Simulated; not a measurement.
Two G0W0 runs on CrPbO4 (Crocoite).

```cif
data_structure
_symmetry_space_group_name_H-M 'P 1'
_symmetry_Int_Tables_number 1
_cell_length_a 6.7900
_cell_length_b 7.4300
_cell_length_c 8.7180
_cell_angle_alpha 90.000
_cell_angle_beta 127.099
_cell_angle_gamma 90.000
_cell_volume 350.80
loop_
_atom_site_label
_atom_site_type_symbol
_atom_site_fract_x
_atom_site_fract_y
_atom_site_fract_z
_atom_site_occupancy
Cr1 Cr 0.68275 0.16483 0.79874 1
Cr2 Cr 0.31725 0.66483 0.70126 1
Cr3 Cr 0.31725 0.83517 0.20126 1
Cr4 Cr 0.68275 0.33517 0.29874 1
Pb5 Pb 0.18714 0.13411 0.78424 1
Pb6 Pb 0.81286 0.63411 0.71576 1
Pb7 Pb 0.81286 0.86589 0.21576 1
Pb8 Pb 0.18714 0.36589 0.28424 1
O9 O 0.64943 0.09455 0.96235 1
O10 O 0.35057 0.59455 0.53765 1
O11 O 0.35057 0.90545 0.03765 1
O12 O 0.64943 0.40545 0.46235 1
O13 O 0.85494 0.34671 0.87543 1
O14 O 0.14506 0.84671 0.62457 1
O15 O 0.14506 0.65329 0.12457 1
O16 O 0.85494 0.15329 0.37543 1
O17 O 0.18282 0.51292 0.74548 1
O18 O 0.81718 0.01292 0.75452 1
O19 O 0.81718 0.48708 0.25452 1
O20 O 0.18282 0.98708 0.24548 1
O21 O 0.40381 0.21054 0.61067 1
O22 O 0.59619 0.71054 0.88933 1
O23 O 0.59619 0.78946 0.38933 1
O24 O 0.40381 0.28946 0.11067 1
```

Geometry: measured cell, ions relaxed with LDA. The runs that relaxed it are not among those shown. Spin-orbit coupling is left out unless a run names it.

The first (start LDA, 4×2×2 mesh, 680 empty bands, screening to 90 eV, hard PAW files; 1 × NVIDIA GB200 (shared by 2 runs) with 16 threads of Arm Neoverse V2, shared host) gave, on its mesh: starting gap 1.81 eV, G0W0 gap 3.46 eV, RPA ε∞ (mean) 5.20, 66 s.

Question: The second changes empty bands from 680 to 2961 and screening cutoff (eV) from 90.0 to 240.0. What does it give?

It gave: starting gap 1.81 eV, G0W0 gap 3.46 eV, RPA ε∞ (mean) 5.15, 6.6 min. The G0W0 gap moves by −0.0003 eV, +0.00 eV from the start and −0.0003 eV from the correction. Σc changes by −0.50 eV at the valence top and −0.50 eV at the conduction bottom, and Σx − Vxc between them by +0.00 eV.

Limits: not at the basis limit; no spin polarisation; d states lean on the start; no spin-orbit coupling; coarse k mesh.

[Paths, hosts, dates, memory and timing lines, banners, echoed tables and standing remarks are left out of the program output.]

[Logs are printed without paths, hosts, clocks, repeated set-up lines and the standing remarks that a program may print on its own settings, such as how far it seeks lower states.]

[Runs of the session that timed out or met a known fault of the program may be left out.]

[Cells called generated may have been cut or substituted from an entry of the Crystallography Open Database or the Materials Project.]

[Hosts, paths, dates, database ids (printed as entryN), source tags and the programs' standing remarks are cut or masked in the printed files.]
